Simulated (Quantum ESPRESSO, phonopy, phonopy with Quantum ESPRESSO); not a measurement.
# CaSe (Fm-3m): a volume series of phonon spectra, part 2 of 2

Wanted: mode Grüneisen parameters of CaSe and a free-energy fit over volumes.

Experimental results on record:
- heat capacity C_P per formula unit 48.1 J/mol/K near room temperature (given in “High-Throughput Prediction of Finite-Temperature Properties using the Quasi-Harmonic Approximation”, 2016, arXiv:1603.06924)

Quantum ESPRESSO 7.5; DFT LDA, scalar-relativistic, plane waves, GBRV ultrasoft pseudopotentials.

So far. Step 16 (Lattice dynamics at this volume, V/V0 0.985): The time given is that of the 2 pw.x runs on displaced cells behind this step.

The database entry behind the starting cell differs from later determinations by our own check (0.1 to 0.3 % short, probably kX units), so it need not match the best structure at ambient conditions.

**17. Ground state at this cell, V/V0 1.03**

This step: DFT LDA, scalar-relativistic, plane waves, GBRV ultrasoft pseudopotentials (Quantum ESPRESSO 7.5).

System of this step: CaSe. The structure is cubic, space group Fm-3m (No. 225). Conventional cell: a = 5.849 Å, b = 5.849 Å, c = 5.849 Å, α = 90.00°, β = 90.00°, γ = 90.00°. Ca has 6 Se at 2.92 Å nearest. Se has 6 Ca at 2.92 Å nearest. Farther neighbours and most contacts between anions are not listed.

The input, scf.in:

```
 &control
    calculation='scf',
    prefix='x',
    outdir='./tmp',
    pseudo_dir='./pseudo',
    tprnfor=.true.,
    tstress=.true.,
 /
 &system
    ibrav=0,
    nat=2,
    ntyp=2,
    ecutwfc=30.0,
    ecutrho=180.0,
    occupations='fixed',
    nbnd=10,
 /
 &electrons
    conv_thr=1.0d-12,
    mixing_beta=0.7,
    electron_maxstep=100,
 /
ATOMIC_SPECIES
 Ca     40.0780  Ca.upf
 Se     78.9710  Se.upf
CELL_PARAMETERS angstrom
     0.000000000    2.924453008    2.924453008
     2.924453008    0.000000000    2.924453008
     2.924453008    2.924453008    0.000000000
ATOMIC_POSITIONS crystal
 Ca     0.000000000   0.000000000   0.000000000
 Se     0.500000000   0.500000000   0.500000000
K_POINTS automatic
 8 8 8 0 0 0
```

Run with:

```sh
$ OMP_NUM_THREADS=1 mpirun -n 8 pw.x -nk 8 -in scf.in > scf.out
```

Wall time 3.6 s (8 MPI ranks of Arm Neoverse N1, shared host).

The run ends at a pressure of -1.59 GPa.

**18. Zone-centre response**

The input, ph.in:

```
phonons
 &inputph
    prefix='x',
    outdir='./tmp',
    fildyn='x.dyn',
    tr2_ph=1.0d-18,
    epsil=.true.,
 /
0.000000000 0.000000000 0.000000000
```

scf.in is that of step 17.

Run with:

```sh
$ OMP_NUM_THREADS=1 mpirun -n 8 ph.x -nk 8 -in ph.in > ph.out
```

Run time: 54 s. Hardware: 8 MPI ranks.

The Born charges sum to zero within 0.0077 e; the rest is removed before use. Acoustic frequencies in this log differ from zero by the error of the sum rule, which ph.x does not impose.

**19. Forces on a displaced cell**

System of this step: CaSe. Symmetry: Imm2, No. 44, orthorhombic system. Conventional cell: a = 8.272 Å, b = 11.698 Å, c = 8.272 Å, α = 90.00°, β = 90.00°, γ = 90.00°. Nearest to Ca lie 6 Se at 2.91 to 2.94 Å. Nearest to Ca lie 6 Se at 2.92 Å. Ca has 6 Se at 2.92 Å nearest. Nearest to Se lie 6 Ca at 2.92 Å. Farther neighbours and most contacts between anions are not listed.

The input, disp-00001.in:

```
 &control
    calculation='scf',
    prefix='x',
    outdir='./tmp',
    pseudo_dir='./pseudo',
    tprnfor=.true.,
    disk_io='none',
 /
 &system
    ibrav=0,
    nat=16,
    ntyp=2,
    ecutwfc=30.0,
    ecutrho=180.0,
    occupations='fixed',
    nbnd=66,
 /
 &electrons
    conv_thr=1.0d-11,
    mixing_beta=0.7,
    electron_maxstep=100,
 /
ATOMIC_SPECIES
 Ca     40.0780  Ca.upf
 Se     78.9710  Se.upf
CELL_PARAMETERS angstrom
     0.000000000    5.848906017    5.848906017
     5.848906017    0.000000000    5.848906017
     5.848906017    5.848906017    0.000000000
ATOMIC_POSITIONS crystal
 Ca     0.002417911   0.000000000   0.000000000
 Ca     0.500000000   0.000000000   0.000000000
 Ca     0.000000000   0.500000000   0.000000000
 Ca     0.500000000   0.500000000   0.000000000
 Ca     0.000000000   0.000000000   0.500000000
 Ca     0.500000000   0.000000000   0.500000000
 Ca     0.000000000   0.500000000   0.500000000
 Ca     0.500000000   0.500000000   0.500000000
 Se     0.250000000   0.250000000   0.250000000
 Se     0.750000000   0.250000000   0.250000000
 Se     0.250000000   0.750000000   0.250000000
 Se     0.750000000   0.750000000   0.250000000
 Se     0.250000000   0.250000000   0.750000000
 Se     0.750000000   0.250000000   0.750000000
 Se     0.250000000   0.750000000   0.750000000
 Se     0.750000000   0.750000000   0.750000000
K_POINTS automatic
 3 3 3 0 0 0
```

Run with:

```sh
$ OMP_NUM_THREADS=1 mpirun -n 4 pw.x -nk 4 -in disp-00001.in > disp-00001.out
```

Run time: 1.7 min. Hardware: 4 MPI ranks; 6.9 min of CPU time.

**20. Phonons, V/V0 1.03**

This step: DFT LDA, scalar-relativistic, plane waves, GBRV ultrasoft pseudopotentials (phonopy with Quantum ESPRESSO 4.10.0 / 7.5).

Run time: 1.7 min. Hardware: 8 threads; 14 min of CPU time.

No mode is imaginary beyond numerical noise along the path. The highest zone-centre mode (no LO–TO term) moved by -6.2 % for a volume change of +3.0 %.

The time given is that of the 2 pw.x runs on displaced cells behind this step.

**21. Ground state at this cell, V/V0 0.97**

This step: DFT LDA, scalar-relativistic, plane waves, GBRV ultrasoft pseudopotentials (Quantum ESPRESSO 7.5).

System of this step: CaSe. It takes space group Fm-3m (No. 225, cubic). The conventional cell has a = 5.733 Å, b = 5.733 Å, c = 5.733 Å, α = 90.00°, β = 90.00°, γ = 90.00°. Ca has 6 Se at 2.87 Å nearest. Nearest to Se lie 6 Ca at 2.87 Å. Farther neighbours and most contacts between anions are not listed.

scf.in: that of step 18 with these lines changed.

```diff
@@ -26,5 +26,5 @@
 CELL_PARAMETERS angstrom
-     0.000000000    2.924453008    2.924453008
-     2.924453008    0.000000000    2.924453008
-     2.924453008    2.924453008    0.000000000
+     0.000000000    2.866527750    2.866527750
+     2.866527750    0.000000000    2.866527750
+     2.866527750    2.866527750    0.000000000
 ATOMIC_POSITIONS crystal
```

Run with:

```sh
$ OMP_NUM_THREADS=1 mpirun -n 8 pw.x -nk 8 -in scf.in > scf.out
```

The job ended after 3.6 s (8 MPI ranks).

The run ends at a pressure of 1.87 GPa.

**22. Zone-centre response**

ph.in is that of step 18.

scf.in is that of step 21.

Run with:

```sh
$ OMP_NUM_THREADS=1 mpirun -n 8 ph.x -nk 8 -in ph.in > ph.out
```

It took 53 s on 8 MPI ranks; 7 min of CPU time.

ε∞:

```
6.20 0.00 0.00
0.00 6.20 0.00
0.00 0.00 6.20
```

The Born charges sum to zero within 0.0092 e; the rest is removed before use. Acoustic frequencies in this log differ from zero by the error of the sum rule, which ph.x does not impose.

**23. A displaced supercell**

System of this step: CaSe. The structure is orthorhombic, space group Imm2 (No. 44). The conventional cell has a = 8.108 Å, b = 11.466 Å, c = 8.108 Å, α = 90.00°, β = 90.00°, γ = 90.00°. Ca has 6 Se at 2.85 to 2.88 Å nearest. Nearest to Ca lie 6 Se at 2.87 Å. Ca has 6 Se at 2.87 Å nearest. Nearest to Se lie 6 Ca at 2.87 Å. Farther neighbours and most contacts between anions are not listed.

disp-00001.in: that of step 19 with these lines changed.

```diff
@@ -26,7 +26,7 @@
 CELL_PARAMETERS angstrom
-     0.000000000    5.848906017    5.848906017
-     5.848906017    0.000000000    5.848906017
-     5.848906017    5.848906017    0.000000000
+     0.000000000    5.733055501    5.733055501
+     5.733055501    0.000000000    5.733055501
+     5.733055501    5.733055501    0.000000000
 ATOMIC_POSITIONS crystal
- Ca     0.002417911   0.000000000   0.000000000
+ Ca     0.002466771   0.000000000   0.000000000
  Ca     0.500000000   0.000000000   0.000000000
```

Run with:

```sh
$ OMP_NUM_THREADS=1 mpirun -n 4 pw.x -nk 4 -in disp-00001.in > disp-00001.out
```

Run time: 100 s. Hardware: 4 MPI ranks.

**24. Phonons, V/V0 0.97**

This step: DFT LDA, scalar-relativistic, plane waves, GBRV ultrasoft pseudopotentials (phonopy with Quantum ESPRESSO 4.10.0 / 7.5).

The job ended after 1.7 min (8 threads).

No mode is imaginary beyond numerical noise along the path. The highest zone-centre mode (no LO–TO term) moved by +6.4 % for a volume change of -3.0 %.

The time given is that of the 2 pw.x runs on displaced cells behind this step.

**25. Self-consistent run, V/V0 1.05**

This step: DFT LDA, scalar-relativistic, plane waves, GBRV ultrasoft pseudopotentials (Quantum ESPRESSO 7.5).

System of this step: CaSe. It takes space group Fm-3m (No. 225, cubic). Conventional cell: a = 5.887 Å, b = 5.887 Å, c = 5.887 Å, α = 90.00°, β = 90.00°, γ = 90.00°. Nearest to Ca lie 6 Se at 2.94 Å. Se has 6 Ca at 2.94 Å nearest. Farther neighbours and most contacts between anions are not listed.

scf.in: that of step 22 with these lines changed.

```diff
@@ -26,5 +26,5 @@
 CELL_PARAMETERS angstrom
-     0.000000000    2.866527750    2.866527750
-     2.866527750    0.000000000    2.866527750
-     2.866527750    2.866527750    0.000000000
+     0.000000000    2.943260297    2.943260297
+     2.943260297    0.000000000    2.943260297
+     2.943260297    2.943260297    0.000000000
 ATOMIC_POSITIONS crystal
```

Run with:

```sh
$ OMP_NUM_THREADS=1 mpirun -n 8 pw.x -nk 8 -in scf.in > scf.out
```

The job ended after 3.7 s (8 MPI ranks).

The run ends at a pressure of -2.53 GPa.

**26. Born charges and dielectric tensor**

ph.in is that of step 22.

scf.in is that of step 25.

Run with:

```sh
$ OMP_NUM_THREADS=1 mpirun -n 8 ph.x -nk 8 -in ph.in > ph.out
```

It took 55 s on 8 MPI ranks; 7.3 min of CPU time.

The Born charges sum to zero within 0.0074 e; the rest is removed before use. Acoustic frequencies in this log differ from zero by the error of the sum rule, which ph.x does not impose.

**27. A displaced supercell**

System of this step: CaSe. The structure is orthorhombic, space group Imm2 (No. 44). The conventional cell has a = 8.325 Å, b = 11.773 Å, c = 8.325 Å, α = 90.00°, β = 90.00°, γ = 90.00°. Nearest to Ca lie 6 Se at 2.93 to 2.96 Å. Nearest to Ca lie 6 Se at 2.94 Å. Ca has 6 Se at 2.94 Å nearest. Nearest to Se lie 6 Ca at 2.94 Å. Farther neighbours and most contacts between anions are not listed.

disp-00001.in: that of step 23 with these lines changed.

```diff
@@ -26,7 +26,7 @@
 CELL_PARAMETERS angstrom
-     0.000000000    5.733055501    5.733055501
-     5.733055501    0.000000000    5.733055501
-     5.733055501    5.733055501    0.000000000
+     0.000000000    5.886520594    5.886520594
+     5.886520594    0.000000000    5.886520594
+     5.886520594    5.886520594    0.000000000
 ATOMIC_POSITIONS crystal
- Ca     0.002466771   0.000000000   0.000000000
+ Ca     0.002402461   0.000000000   0.000000000
  Ca     0.500000000   0.000000000   0.000000000
```

Run with:

```sh
$ OMP_NUM_THREADS=1 mpirun -n 4 pw.x -nk 4 -in disp-00001.in > disp-00001.out
```

Elapsed: 1.8 min, on 4 MPI ranks.

**28. Phonons, V/V0 1.05**

This step: DFT LDA, scalar-relativistic, plane waves, GBRV ultrasoft pseudopotentials (phonopy with Quantum ESPRESSO 4.10.0 / 7.5).

Run time: 1.8 min. Hardware: 8 threads.

Phonopy, LO-TO term from ph.x's tensors. Phonon branches along the path, in cm⁻¹:

```tsv
point	branch 1	branch 2	branch 3	branch 4	branch 5	branch 6
Γ	0	0	0	172	172	253
halfway	68	68	126	180	180	211
X	83	83	122	176	176	187
halfway	86	96	120	173	181	188
U	94	115	120	164	190	191
jump to K	94	115	120	164	190	192
halfway	78	97	122	145	185	237
Γ	0	0	0	172	172	253
halfway	77	77	108	163	163	251
L	116	116	147	147	153	249
halfway	108	110	136	156	172	222
W	107	107	122	168	187	187
halfway	92	102	118	173	181	188
X	83	83	122	176	176	187
```

No mode is imaginary beyond numerical noise along the path. The highest zone-centre mode (no LO–TO term) moved by -10.2 % for a volume change of +5.0 %.

The time given is that of the 2 pw.x runs on displaced cells behind this step.

**29. Mode Grüneisen parameters**

This step: DFT LDA, scalar-relativistic, plane waves, GBRV ultrasoft pseudopotentials (phonopy 4.10.0).

This step gave:

* share of modes with a negative Grüneisen parameter: 0

Mean Grüneisen, by row:

```tsv
T (K)	heat-capacity-weighted mean	root mean square
50	1.176	1.351
100	1.383	1.534
200	1.448	1.586
300	1.46	1.596
500	1.466	1.6
800	1.468	1.602
```

Mean mode Grueneisen parameter against wavenumber:

```tsv
wavenumber (cm⁻¹)	mean mode Grueneisen parameter
4	-
13	-
22	0.218
31	1.68
40	0.684
49	1.17
58	0.675
67	0.701
76	0.948
85	0.572
94	0.781
102	0.891
111	1.05
120	1.21
129	1.21
138	1.22
147	1.34
156	1.64
165	2.15
174	2.16
183	2.13
192	2.12
201	2.11
210	2.1
218	1.81
227	1.5
236	1.31
245	1.19
254	1.15
263	1.12
```

Volume series, by row:

```tsv
V/V0	V (Å³/atom)	pressure (GPa)	E - E0 (meV/atom)	gap (eV)	zero-point energy (meV/atom)	lowest on the path (cm⁻¹)	highest at Gamma without the LO-TO term (cm⁻¹)
0.97	23.55	1.871	4.305	1.616	30.7	0	203.7
0.985	23.92	0.903	1.093	1.662	30	0	197.6
1	24.28	0.006	0	1.706	29.29	0	191.5
1.015	24.65	-0.824	0.883	1.747	28.6	0	185.6
1.03	25.01	-1.593	3.584	1.787	27.94	0	179.7
1.05	25.5	-2.529	9.756	1.836	27.07	0	172.1
```

Optical frequency at Gamma without the LO-TO term, mode 4 against V/V0:

```tsv
V/V0	optical frequency at Gamma without the LO-TO term, mode 4 (cm⁻¹)
0.9700	204
0.9850	198
1.0000	192
1.0150	186
1.0300	180
1.0500	172
```

Grüneisen at points, by row:

```tsv
point	branch	frequency (cm⁻¹)	mode Grüneisen parameter
Γ	4	191.5	2.09
Γ	6	267.4	1.12
X	1	83.3	0.05
X	3	122.7	0.03
X	4	198	2.24
X	6	210.3	2.33
U	1	98.6	1.06
U	2	115.3	0.09
U	3	125.5	0.89
U	4	184.7	2.26
U	5	209.7	1.83
U	6	212	2.2
K	1	98.6	1.06
K	2	115.3	0.09
K	3	125.5	0.89
K	4	184.7	2.26
K	5	209.7	1.83
K	6	212	2.2
L	1	127.3	1.82
L	3	161.9	1.19
L	4	163.7	2.09
L	6	262.3	1.09
W	1	107.3	0.1
W	3	131.8	1.62
W	4	184	1.81
W	5	209.3	2.18
```

**30. Free-energy fit**

Numbers from this step:

```yaml
volume_expansion_coefficient_at_300_k: 43.84 1e-6/K
isothermal_bulk_modulus_at_300_k: 54.02 GPa
c_p_at_300_k: 24.22 J/mol-atom/K
grueneisen_parameter_at_300_k: 1.481
```

The energy (each curve on its own zero) by volume; values in meV/atom:

```tsv
volume (Å³/atom)	static	F at 0 K	F at 300 K	F at 900 K
23.554	4.3	6.07	8.88	17.4
23.918	1.09	2.15	3.9	9.13
24.283	0	0.36	1	2.87
24.647	0.88	0.55	0.08	-1.4
25.011	3.58	2.59	1	-3.8
25.497	9.76	7.89	4.76	-4.53
```

Phonopy-qha, vinet fit of F(V) at each temperature; no electronic free energy. Qha vinet, by row:

```tsv
T (K)	fitted volume (Å³/atom)	alpha_V (1e-6/K)	B_T (GPa)	C_P (J/mol-atom/K)	Grueneisen
100	24.45	27.53	56.17	16.6	1.371
150	24.49	35.96	55.65	20.74	1.435
200	24.54	40.01	55.11	22.62	1.46
250	24.59	42.32	54.57	23.61	1.472
300	24.64	43.84	54.02	24.22	1.481
350	24.7	44.97	53.48	24.63	1.487
400	24.76	45.88	52.95	24.94	1.493
450	24.81	46.66	52.43	25.18	1.498
500	24.87	47.35	51.91	25.39	1.502
550	24.93	47.98	51.4	25.57	1.506
600	24.99	48.58	50.91	25.74	1.51
650	25.05	49.14	50.41	25.89	1.514
700	25.11	49.68	49.93	26.04	1.517
750	25.18	50.2	49.46	26.18	1.521
800	25.24	50.7	49	26.32	1.524
```

Table of volume expansion coefficient, phonopy-qha, Vinet by temperature:

temperature (K), volume expansion coefficient, phonopy-qha, Vinet (1e-6/K) and a bar from the least value:
```
       75       20.0 
      100       27.5 #######
      150       36.0 ################
      175       38.3 ##################
      225       41.3 #####################
      250       42.3 ######################
      275       43.1 #######################
      325       44.4 ########################
      350       45.0 ########################
      375       45.4 #########################
      425       46.3 ##########################
      450       46.7 ##########################
      500       47.4 ###########################
      525       47.7 ###########################
      550       48.0 ###########################
      600       48.6 ############################
      625       48.9 ############################
      650       49.1 ############################
      700       49.7 #############################
      725       49.9 #############################
      775       50.5 ##############################
      800       50.7 ##############################
```

The fit gives a volume expansion of 43.8 × 10⁻⁶/K at 300 K.

**31. What came out**

```yaml
volume_expansion_coefficient_at_300_k: 43.84 1e-6/K
isothermal_bulk_modulus_at_300_k: 54.02 GPa
c_p_at_300_k: 24.22 J/mol-atom/K
grueneisen_parameter_at_300_k: 1.481
mean_mode_grueneisen_parameter_at_300_k: 1.46
```

**Reading.** Near room temperature CaSe expands by 43.8 × 10⁻⁶/K in volume by LDA, with C_P = 24.2 J/(mol K) per mole of atoms and B_T = 54.0 GPa. The q-mesh is coarse, and the expansion can converge slowly with it. The table stops at 800 K because beyond it the fitted volume comes within 1 % of the largest computed cell, where the fit loses its support. C_P at room temperature is 97 % of the classical 3R an atom. A measured heat capacity per formula unit near room temperature is 48.1 J/mol/K (arXiv:1603.06924); the calculated 48.4 J/mol/K differs by +1 %. The heat-capacity-weighted Grüneisen parameter goes from 1.18 at 50 K to 1.47 at 800 K. Weighting γ by the density of states and each mode's heat capacity at 300 K, modes below 90 cm⁻¹ give about 5 % of the sum of γC that drives the expansion, those up to 180 cm⁻¹ 47 % and the rest 48 %. Among the labelled points γ is largest for branch 6 at X (210 cm⁻¹, 2.3) and smallest for branch 3 at X (123 cm⁻¹, 0.03). The supercell is small: only its own wavevectors are exact, and branches between them are interpolated and can be misplaced.

[Logs are printed without paths, hosts, clocks, repeated set-up lines and the standing remarks that a program may print on its own settings, such as how far it seeks lower states.]

[Hosts, paths, dates, database ids (printed as entryN), source tags and the programs' standing remarks are cut or masked in the printed files.]

[A step with changed settings may run another functional than the one named; its input shows which.]

[Of the runs on displaced cells, only some may be shown.]
